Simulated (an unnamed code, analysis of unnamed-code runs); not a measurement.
# V_Si-H (+1) in a 72-atom cell of SiO2 (P3_121), part 2 of 2

Aim: the structure, spin and electronic states of V_Si-H in SiO2 (P3_121) with charge +1. The model is a cell of 72 host atoms with 1 Si taken out and 1 H put in.

unnamed code; plane-wave PAW DFT, PBE; relaxation and single points of a defect supercell at fixed charge in a uniform background.

So far: The starting structure; Geometry, PBE.

## 2. Geometry, PBE (continued)

Level of this step: plane-wave PAW DFT, PBE; relaxation of all atoms of a defect supercell at fixed charge in a uniform background; PAW set soft_1 (unnamed code).

Relaxation path:

| step | energy less that of the first step (eV) | largest force component (eV/Å) |
| --- | --- | --- |
| 1 | 0.0000 | 3.6707 |
| 2 | -1.5074 | 2.4209 |
| 3 | -2.5744 | 0.9039 |
| 4 | -2.7973 | 0.7366 |
| 5 | -2.8288 | 0.9759 |
| 6 | -2.8460 | 0.2799 |
| 7 | -2.8556 | 0.0835 |
| 8 | -2.8679 | 0.1133 |
| 9 | -2.8790 | 0.1958 |
| 10 | -2.8857 | 0.1443 |
| 11 | -2.8911 | 0.1377 |
| 12 | -2.8939 | 0.0934 |
| 13 | -2.8951 | 0.0787 |
| 14 | -2.8932 | 0.0911 |
| 15 | -2.8966 | 0.0232 |
| 16 | -2.8971 | 0.0267 |
| 17 | -2.8973 | 0.0113 |
| 18 | -2.8975 | 0.0061 |

Relaxation step 14 was tried and not accepted.

The atoms that moved most (Å, from the sites as typed, ahead of the random displacement, the mean shift of all atoms taken out):

| atom | dx | dy | dz | length |
| --- | --- | --- | --- | --- |
| H72 | -0.062 | 0.009 | -0.521 | 0.525 |
| O13 | -0.214 | 0.169 | -0.220 | 0.351 |
| O15 | 0.111 | 0.111 | -0.002 | 0.157 |
| O50 | -0.009 | 0.095 | 0.088 | 0.130 |
| O9 | 0.066 | -0.068 | 0.084 | 0.126 |
| O4 | -0.011 | 0.092 | 0.073 | 0.118 |
| O39 | 0.011 | -0.104 | 0.031 | 0.109 |
| O70 | 0.065 | 0.034 | -0.074 | 0.104 |

The largest force component ends at 0.0061 eV/Å, within the tolerance of 0.01 eV/Å. The energy fell by 2.90 eV, counted from the randomly displaced start.

Neighbours of the ideal centre at the end:

| atom | distance (Å) |
| --- | --- |
| H72 | 0.936 |
| O4 | 1.556 |
| O15 | 1.563 |
| O9 | 1.640 |
| O13 | 1.776 |
| Si2 | 3.138 |
| Si37 | 3.139 |
| Si11 | 3.146 |
| Si29 | 3.159 |

Neighbours of the added atoms: H72: O9 1.00, O4 1.71, O13 2.25 Å.

## 3. Single point

This run also reports how far each state near the gap is spread, and the spin density at the nuclei.

qp1_M2.point/input.yaml

```yaml
crystal:
  checkpoint: "../qp1_M2.relax_smeared.run"
  host: checkpoint
total_charge: 1
basis:
  ecutwfc: 420
  xc_grid: 2
hamiltonian:
  xc: pbe
  pseudopotentials: { kind: paw, paw: { folder: soft_1 } }
kpoints:
  mp_grid: { grid: [1, 1, 1] }
magnetization:
  spin_polarized: true
  initial_magnetization: 2
  spin_locking: { lock_magnetization: hard }
scf:
  occupations: { method: fermi_dirac, width: 0.01 }
  max_iter: 60
output:
  forces: true
  eigenvalues: true
  charged_corrections:
    epsilon: [2.49, 2.49, 2.52]
    static_epsilon: [4.64, 4.64, 4.86]
    defect_position: [0.261765, 0.261765, 0.5]
  eigenstates: { localisation: true }
  populations: true
  efg: {}
  band_densities: [{ bands: [v1, v1] }, { bands: [c1, c1] }]
  write_density: true
  write_potential: true
  volumetric_format: npy
  elf: true
checkpoint:
  read: "../qp1_M2.relax_smeared.run"
  write: "../qp1_M2.point.run"
  compress: false
  write_wavefunctions: false
  write_every: 100000
```

Command:

```
$ dft run input.yaml --threads 4 --pin off --max-ram 7536MiB --backend cpu --events-out ev --progress --plain --runs-dir out
```

Numbers of over 12 decimals in the logs are rounded to 6 here.

Output:

```text
[...]
crystal.checkpoint: the structure is that of <dir>, a `relax` run, at its step 18: its result, under pbe at a charge of 1 e; 72 atoms read, 0 with a starting moment; crystal.structure_sha256 for this input is
[...]
Crystal: 72 atoms, lattice volume = 962.188 Å³
Basis set: ecut = 420 eV, 18793 PW (Γ), exchange–correlation on 144×144×150 points (8 copies of the dense FFT grid, shifted against one another)
Bands: 263, of which v1, the nominal top of the filled ones, is band 190 counted from 1 (189 counted from 0)
Symmetry: 1 space group operations
[...]
k-points: 1
[...]
Stability of the state it starts from, as read at its close in the collinear treatment: not read negative (Ritz values of 1 − χ₀K, real part plus size of imaginary part, from 0.90 to 0.98, by its mixing steps under no symmetry); [...]
Starting moments: Σ|m| = 2 μB on 72 of 72 sites; this step starts from the density that it was given
[...]
SCF iter   1: F=—  HF=-41947.513959 eV  |F-HF|=—  |Δ(HF+E_count)|=         —  Δρ=1.63e-6 (↑9.93e-7 ↓1.63e-6)  dr2=3.55e-8  dr2_m=6.76e-9  M=2.000 μB ∫|m|=3.814 μB  β_m=0.30  ethr=2.98e-11  ⟨swp⟩=3.5  Hψ=1255  notcnv=0
[...]
SCF iter   2: F=-41947.513959 eV  HF=-41947.513959 eV  |F-HF|=9.08e-9  |Δ(HF+E_count)|=   1.35e-9  Δρ=1.14e-6 (↑7.65e-7 ↓1.14e-6)  dr2=1.79e-8  dr2_m=4.67e-9  M=2.000 μB ∫|m|=3.814 μB  ethr=9.35e-12  ⟨swp⟩=8.0  Hψ=2970  notcnv=0
SCF 1 converged in 2 iterations: F = -41947.513959 eV  dr2 = 1.79e-8
[...]
SCF converged after 2 iterations
[...]
Magnetization: 2.0000 μB (191.0000 up, 189.0000 down)
Absolute magnetization: 3.8350 μB (∫|ρ↑−ρ↓|, with the PAW one-centre terms)
[...]
Per-site moments (μB) at R_I (Å): [(-7.340264400151463e-5, 0.669942), (-0.00315012, 0.666394), (-3.511716549826626e-5, 0.670381), [... 69 left out ...]
Free energy (F): -41947.513959 eV
[...]
Internal energy: -41947.513959 eV  (E = F + TS)
E sigma→0 (E₀):  -41947.513959 eV
Entropy (-TS):   -0.000000 eV (-0.000 meV/atom)
Fermi energy:    1.886376 (↑ 2.044797, ↓ 1.883019) eV
[...]
--- Forces (eV/Å), atoms counted from 1 ---
  atom   1  Si     0.00116415     0.00375763    -0.00273787
  atom   2  Si    -0.00166879    -0.00348997     0.00163343
  [... 1 atom left out ...]
  atom   4  O     -0.00602564    -0.00062234    -0.00197597
  [... 4 atoms left out ...]
  atom   9  O      0.00086271     0.00017922     0.00001469
  [... 1 atom left out ...]
  atom  11  Si     0.00172990     0.00138610     0.00025197
  [... 1 atom left out ...]
  atom  13  O      0.00196991    -0.00028098     0.00162807
  atom  14  O      0.00075954     0.00097783    -0.00121734
  atom  15  O     -0.00049636     0.00151747    -0.00120289
  [... 13 atoms left out ...]
  atom  29  Si    -0.00126659    -0.00001215    -0.00200937
  [... 7 atoms left out ...]
  atom  37  Si     0.00120554    -0.00083964     0.00521367
  [... 34 atoms left out ...]
  atom  72  H      0.00487482    -0.00067815     0.00018784
  max |Σ_I F_I| component: 3.80e-5 eV/Å
--- PAW observables at the nuclei: V_zz in 10²¹ V/m², potentials from the cell's mean, atoms counted from 1 ---
  [... 2 lines on atoms farther from the defect left out ...]
  atom   2  Si V_zz =    -0.948424   η = 0.9819   by run symmetry: allowed
            electrostatic potential = -1353.764709 V   contact ρ = 12867.565209 e/Å³   contact ρ_s (e/Å³): all electrons -0.291123, valence -0.292856
  [... 2 lines on atoms farther from the defect left out ...]
  atom   4  O  V_zz =   +12.083209   η = 0.3725   by run symmetry: allowed
[...]
atom   9  O  V_zz =    -7.495213   η = 0.9857   by run symmetry: allowed
[...]
atom  11  Si V_zz =    +1.265412   η = 0.6743   by run symmetry: allowed
[...]
atom  13  O  V_zz =   +17.036975   η = 0.4398   by run symmetry: allowed
[...]
atom  14  O  V_zz =    +9.630104   η = 0.1593   by run symmetry: allowed
[...]
atom  15  O  V_zz =    -8.092652   η = 0.6046   by run symmetry: allowed
[...]
atom  29  Si V_zz =    +2.402628   η = 0.4746   by run symmetry: allowed
[...]
atom  37  Si V_zz =    -0.875196   η = 0.5562   by run symmetry: allowed
[...]
atom  72  H  V_zz =    +3.146795   η = 0.0404   by run symmetry: allowed
[...]
F Makov-Payne    = n/a  (the rows are of the electrons' constant alone; dft place-levels tells what screens the charge)
[...]
--- Band table (eV) ---
[...]
--- Löwdin populations: 72 sites ---
  site symbol       q [e]    m [muB]
     0     Si      2.2614    -0.0003
     1     Si      2.2691    -0.0233
  [... 1 atom left out ...]
     3      O      6.3836     0.9282
  [... 4 atoms left out ...]
     8      O      6.5653     0.2897
  [... 1 atom left out ...]
    10     Si      2.2661    -0.0277
  [... 1 atom left out ...]
    12      O      6.3769    -0.5793
    13      O      6.7362    -0.0055
    14      O      6.3330     1.0235
  [... 13 atoms left out ...]
    28     Si      2.2631     0.0181
  [... 7 atoms left out ...]
    36     Si      2.2664    -0.0077
  [... 34 atoms left out ...]
    71      H      0.5868    -0.0084
  spilling = 0.013306 (of n_electrons = 380.000000)
--- Band densities, each state counted as filled ---
  window                                       electrons  max residual (eV)  cut levels
  bands: [v1, v1]                    1.000000 + 1.000000             4.1e-5           1
  bands: [c1, c1]                    1.000000 + 1.000000             7.2e-5           0
```

Run time: 17 s. Hardware: 4 threads of Arm Neoverse V1, shared host; peak memory 1.6 GiB; 65 s of CPU time.

From eigenstates.tsv, first k-point; energies on the run's zero. The participation number counts the atoms that a state is spread over, of 72; bands count from 0.

| spin | band | energy (eV) | occupation | participation | largest share on | share |
| --- | --- | --- | --- | --- | --- | --- |
| down | 183 | 1.617 | 1.00 | 32.2 | O61 | 0.08 |
| down | 184 | 1.621 | 1.00 | 23.0 | O60 | 0.10 |
| down | 185 | 1.645 | 1.00 | 22.2 | O4 | 0.10 |
| down | 186 | 1.693 | 1.00 | 28.3 | O17 | 0.08 |
| down | 187 | 1.705 | 1.00 | 30.6 | O5 | 0.07 |
| down | 188 | 1.737 | 1.00 | 26.5 | O69 | 0.09 |
| down | 189 | 2.029 | 0.00 | 3.7 | O15 | 0.45 |
| down | 190 | 2.170 | 0.00 | 3.2 | O15 | 0.50 |
| down | 191 | 2.252 | 0.00 | 2.5 | O4 | 0.60 |
| down | 192 | 7.503 | 0.00 | 69.2 | O34 | 0.02 |
| down | 193 | 9.291 | 0.00 | 55.7 | O34 | 0.04 |
| up | 185 | 1.593 | 1.00 | 21.5 | O35 | 0.10 |
| up | 186 | 1.608 | 1.00 | 31.9 | O60 | 0.07 |
| up | 187 | 1.618 | 1.00 | 26.1 | O13 | 0.09 |
| up | 188 | 1.700 | 1.00 | 33.5 | O70 | 0.05 |
| up | 189 | 1.701 | 1.00 | 32.0 | O24 | 0.06 |
| up | 190 | 1.736 | 1.00 | 27.6 | O57 | 0.08 |
| up | 191 | 2.353 | 0.00 | 1.9 | O13 | 0.71 |
| up | 192 | 7.487 | 0.00 | 69.4 | O34 | 0.02 |
| up | 193 | 9.262 | 0.00 | 57.2 | O34 | 0.03 |
| up | 194 | 9.407 | 0.00 | 56.1 | O62 | 0.03 |
| up | 195 | 9.553 | 0.00 | 50.8 | O32 | 0.03 |

Under PBE at the zone centre alone, the highest filled state is spin down, spread over 27 of 72 atoms, and the lowest empty one, 0.29 eV above it, is spin down, spread over 4 of 72 atoms.

Löwdin populations of the atoms near the centre, and their excess over far atoms of the same element, which can also hold differences between inequivalent host sites (the log counts sites from 0):

| atom | distance from the centre (Å) | electrons | excess |
| --- | --- | --- | --- |
| H72 | 0.94 | 0.587 | - |
| O4 | 1.56 | 6.384 | -0.365 |
| O15 | 1.56 | 6.333 | -0.416 |
| O9 | 1.64 | 6.565 | -0.183 |
| O13 | 1.78 | 6.377 | -0.372 |
| Si2 | 3.14 | 2.269 | 0.008 |
| Si37 | 3.14 | 2.266 | 0.005 |
| Si11 | 3.15 | 2.266 | 0.005 |

The largest moments in the atoms' spheres: O15 0.77, O4 0.69, O13 -0.41, O33 -0.13, O9 0.11, O16 0.09 μB.

Contact couplings A = (2/3) μ0 ge μB gN μN ρs / (2S h), for each element's most abundant magnetic isotope:

| atom | isotope | distance from the centre (Å) | contact spin density (e/Å³) | A (MHz) |
| --- | --- | --- | --- | --- |
| Si11 | 29Si | 3.15 | -0.369 | 24.3 |
| O4 | 17O | 1.56 | 0.513 | -23.0 |
| Si2 | 29Si | 3.14 | -0.291 | 19.2 |
| Si29 | 29Si | 3.16 | 0.259 | -17.1 |
| O15 | 17O | 1.56 | 0.352 | -15.8 |
| O9 | 17O | 1.64 | 0.298 | -13.4 |
| H72 | 1H | 0.94 | -0.0232 | -7.7 |
| O43 | 17O | 4.19 | 0.125 | -5.6 |
| Si37 | 29Si | 3.14 | -0.0654 | 4.3 |
| O32 | 17O | 4.21 | 0.0904 | -4.1 |

Spin density in the ac plane at fractional y = 0.262, through the centre, with atoms of Si and O and H within 0.45 Å of it.

Values in units of 1e-1 e/Å³, 13 rows by 16 columns, each cell a mean:
```
0.0 0.0 0.0 0.0 0.0 0.0 0.0 0.0 0.0 0.0 0.0 0.0 0.0 0.0 0.0 0.0
0.0 0.0 0.0 0.0 0.0 0.0 0.0 0.0 0.0 0.0 0.1 0.0 0.0 0.0 0.0 0.0
0.0 0.0 0.0 0.0 0.0 0.0 0.0 0.0 0.0 0.0 0.0 0.0 0.0 0.0 0.0 0.0
0.0 0.0 0.0 0.0 0.0 0.0 0.0 0.0 0.0 0.0 0.0 0.0 0.0 0.0 0.0 0.0
0.0 0.0 0.0 0.0 0.1 0.1 0.0 0.0 0.0 0.0 0.0 0.0 0.0 0.0 0.0 0.0
0.0 0.0 0.0 0.0 0.0 0.0 0.0 0.0 0.0 0.0 0.0 0.0 0.0 0.0 0.0 0.0
0.0 0.2 0.8 0.2 0.0 0.1 2.2 0.9 0.0 0.0 0.0 0.0 0.0 0.0 0.1 0.1
0.0 1.1 6.7 1.2 0.0 0.0 1.2 0.3 0.0 0.0 0.0 0.0 0.0 0.1 0.1 0.1
0.0 0.1 0.9 0.3 0.0 0.0 0.0 0.0 0.0 0.0 0.0 0.0 0.0 0.0 0.0 0.0
0.0 0.0 0.0 0.0 0.0 0.0 0.0 0.0 0.0 0.0 0.0 0.0 0.0 0.0 0.0 0.0
0.0 0.0 0.0 0.0 0.0 0.0 0.0 0.0 0.0 0.0 0.0 0.0 0.0 0.0 0.0 0.0
0.0 0.0 0.0 0.0 0.0 0.0 0.0 0.0 0.0 0.0 0.0 0.0 0.0 0.0 0.0 0.0
0.0 0.0 0.0 0.0 0.0 0.0 0.0 0.0 0.0 0.0 0.0 0.0 0.0 0.0 0.0 0.0
```
Columns run along a (10.0 Å), rows up along c (11.0 Å). Atoms in or near the plane, at fractional coordinates: Si at (0.26, 0.00), Si at (0.00, 0.34), O at (0.13, 0.40), O at (0.42, 0.44), Si at (0.00, 0.84), O at (0.42, 0.94), Si at (0.76, 0.00), Si at (0.50, 0.33), O at (0.92, 0.44), Si at (0.76, 0.50), Si at (0.51, 0.84), O at (0.92, 0.94), H at (0.32, 0.43).

Electrostatic potential energy in the ac plane at fractional y = 0.262, through the centre, with atoms of Si and O and H within 0.45 Å of it. With pseudopotentials it is smooth inside the atoms' cores, unlike the true potential.

Ten even steps from '_' (-33 eV) to '@' (10 eV), each cell a mean:
```
@@@@@@%%##==__::..::::__::##@@@@@@%%##==..::..::::..::##
####%%**--==++==++**..____++**##%%++::--++====**..____++
..::++==::--%%%%%%%%##==--::....==--..--##%%%%%%**==--::
--..::**##%%@@@@@@@@@@##--..==::..****%%@@@@@@@@@@##==__
..__--##@@@@@@@@@@@@@@%%==....__--##@@@@@@@@@@@@@@%%++..
==++##%%@@@@@@@@@@@@@@%%##++==++##%%@@@@@@@@@@@@@@%%##++
%%%%@@@@@@@@@@@@@@@@@@@@@@@@%%%%@@@@@@@@@@@@@@@@@@@@@@%%
@@@@@@@@@@@@@@@@@@@@@@@@@@@@@@@@@@@@@@@@@@@@@@@@@@@@@@@@
@@@@@@@@@@@@@@@@@@@@@@@@@@@@@@@@@@@@@@@@@@@@@@@@@@@@@@@@
@@@@@@@@@@@@@@@@@@@@@@@@@@@@@@@@@@@@@@%%##**##%%@@@@@@@@
@@@@@@@@@@@@@@@@@@@@@@@@@@@@@@@@@@@@%%++......++%%@@@@@@
@@@@@@@@@@@@@@@@@@@@@@##%%@@@@@@@@@@##::..++..::##%%@@@@
@@@@@@%%##%%@@%%##**--__..**@@@@@@%%##==....__--::..--%%
**####--..--%%##--....____==####%%##==++++==++**..__..++
..::++::__::%%%%######==--::..::++++--++%%%%%%%%**----..
==..--****%%@@@@@@@@@@##==__::__::##%%@@@@@@@@@@%%##::..
..__==##@@@@@@@@@@@@@@%%++..____--##@@@@@@@@@@@@@@##--__
==++##%%@@@@@@@@@@@@@@%%##**==++##%%@@@@@@@@@@@@@@%%##++
%%%%@@@@@@@@@@@@@@@@@@@@@@%%%%%%@@@@@@@@@@@@@@@@@@@@@@%%
@@@@@@@@@@@@@@@@@@@@@@@@@@@@@@@@@@@@@@@@@@@@@@@@@@@@@@@@
@@@@@@@@@@@@@@@@@@@@@@@@@@@@@@@@@@@@@@@@@@@@@@@@@@@@@@@@
@@@@@@@@@@%%##**##%%@@@@@@@@@@@@@@@@@@%%##**##%%@@@@@@@@
@@@@@@@@%%++::....++%%@@@@@@@@@@@@@@%%**::....==##@@@@@@
@@@@@@@@##--..++::::####%%@@@@@@@@@@##--..++::..**%%@@@@
```
Columns run along a (10.0 Å; values clipped at the 3rd and 97th percentile), rows up along c (11.0 Å). Atoms in or near the plane, at fractional coordinates: Si at (0.26, 0.00), Si at (0.00, 0.34), O at (0.13, 0.40), O at (0.42, 0.44), Si at (0.00, 0.84), O at (0.42, 0.94), Si at (0.76, 0.00), Si at (0.50, 0.33), O at (0.92, 0.44), Si at (0.76, 0.50), Si at (0.51, 0.84), O at (0.92, 0.94), H at (0.32, 0.43).

ELF in the ac plane at fractional y = 0.262, through the centre, with atoms of Si and O and H within 0.45 Å of it. It is the smooth field of the valence electrons, not physical close to the nuclei.

Ten even steps from '0' (0.00) to '9' (0.93), each cell a mean:
```
3125674238878831357742388888
4257887338867842688883388678
3378887315788733788873157887
1157886201455222578862014552
3322343000011122233430000111
6642000000001245310000000013
6652000000000234310000000013
4531000221000122100001110002
2210002554100000000012320000
0000002453100000000123431000
0000000110023200001112221221
1001100002588720012212146775
2135663148878840256641388887
3367787279867842578873488688
2488898237789832788872168887
2267786201355311467751024652
2223332000011233222320001111
4531000000001467520000000012
4541000000001467520000000012
3320000110000355310000100001
1100001222000012000001210000
0000012332100000000112321000
0000111221222100001111211221
2001221214677620012212136776
```
Columns run along a (10.0 Å), rows up along c (11.0 Å). Atoms in or near the plane, at fractional coordinates: Si at (0.26, 0.00), Si at (0.00, 0.34), O at (0.13, 0.40), O at (0.42, 0.44), Si at (0.00, 0.84), O at (0.42, 0.94), Si at (0.76, 0.00), Si at (0.50, 0.33), O at (0.92, 0.44), Si at (0.76, 0.50), Si at (0.51, 0.84), O at (0.92, 0.94), H at (0.32, 0.43).

## 4. Summary of results

```yaml
charge: +1
total_moment: 2.00 μB, locked in the input
energy_over_the_lowest_state_of_this_charge_uncorrected: 1.20 eV
energy_gained_in_the_first_finished_relaxation_of_this_state_as_set_up: 2.90 eV, from the start as set up
largest_displacement_from_the_places_given_at_the_start: 0.52 Å
atoms_nearest_to_the_centre: H 0.94, O 1.56, O 1.56, O 1.64, O 1.78, Si 3.14, Si 3.14, Si 3.15, Si 3.16 Å
highest_filled_state_at_the_first_k_point: spin down, spread over 27 of 72 atoms
lowest_empty_state_at_the_first_k_point: 0.29 eV above it, spin down, spread over 4 of 72 atoms
largest_moment_in_an_atom_s_sphere: 0.77 μB on O15; 1 other comes within a tenth of that
largest_contact_hyperfine_coupling: 24 MHz (29Si, Si11)
```

At charge +1 the cell relaxes by 2.90 eV from its start (a figure that depends in part on that start) in its first finished relaxation; after the last one (PBE) atoms stand up to 0.52 Å from the places given at the start; at the first k-point the highest filled state is spread over 27 of 72 atoms and the lowest empty one lies 0.29 eV above it. Another run of this charge, with another spin or start, lies 1.20 eV lower under PBE at the zone centre alone, so this is not the ground state. The energy fell by 2.897 eV from the randomly displaced start; against the sites as typed, H72 ends farthest off, by 0.52 Å, once the mean shift is taken out. What this leaves open: sampling at the zone centre alone can move energies of charged and open-shell states by tenths of an eV or more in cells of this size; PBE makes the gap too small and tends to spread out bound carriers.

[Logs are printed without paths, hosts, clocks, repeated set-up lines and the standing remarks that a program may print on its own settings, such as how far it seeks lower states.]

[Hosts, paths, dates, database ids (printed as entryN), source tags and the programs' standing remarks are cut or masked in the printed files.]

[A defect's name tells the site on which it was built; relaxed atoms can leave that site.]

[For some hosts the program warned that the k-mesh of the response run may be too coarse for force constants and the static dielectric constant; such warnings are not shown here.]
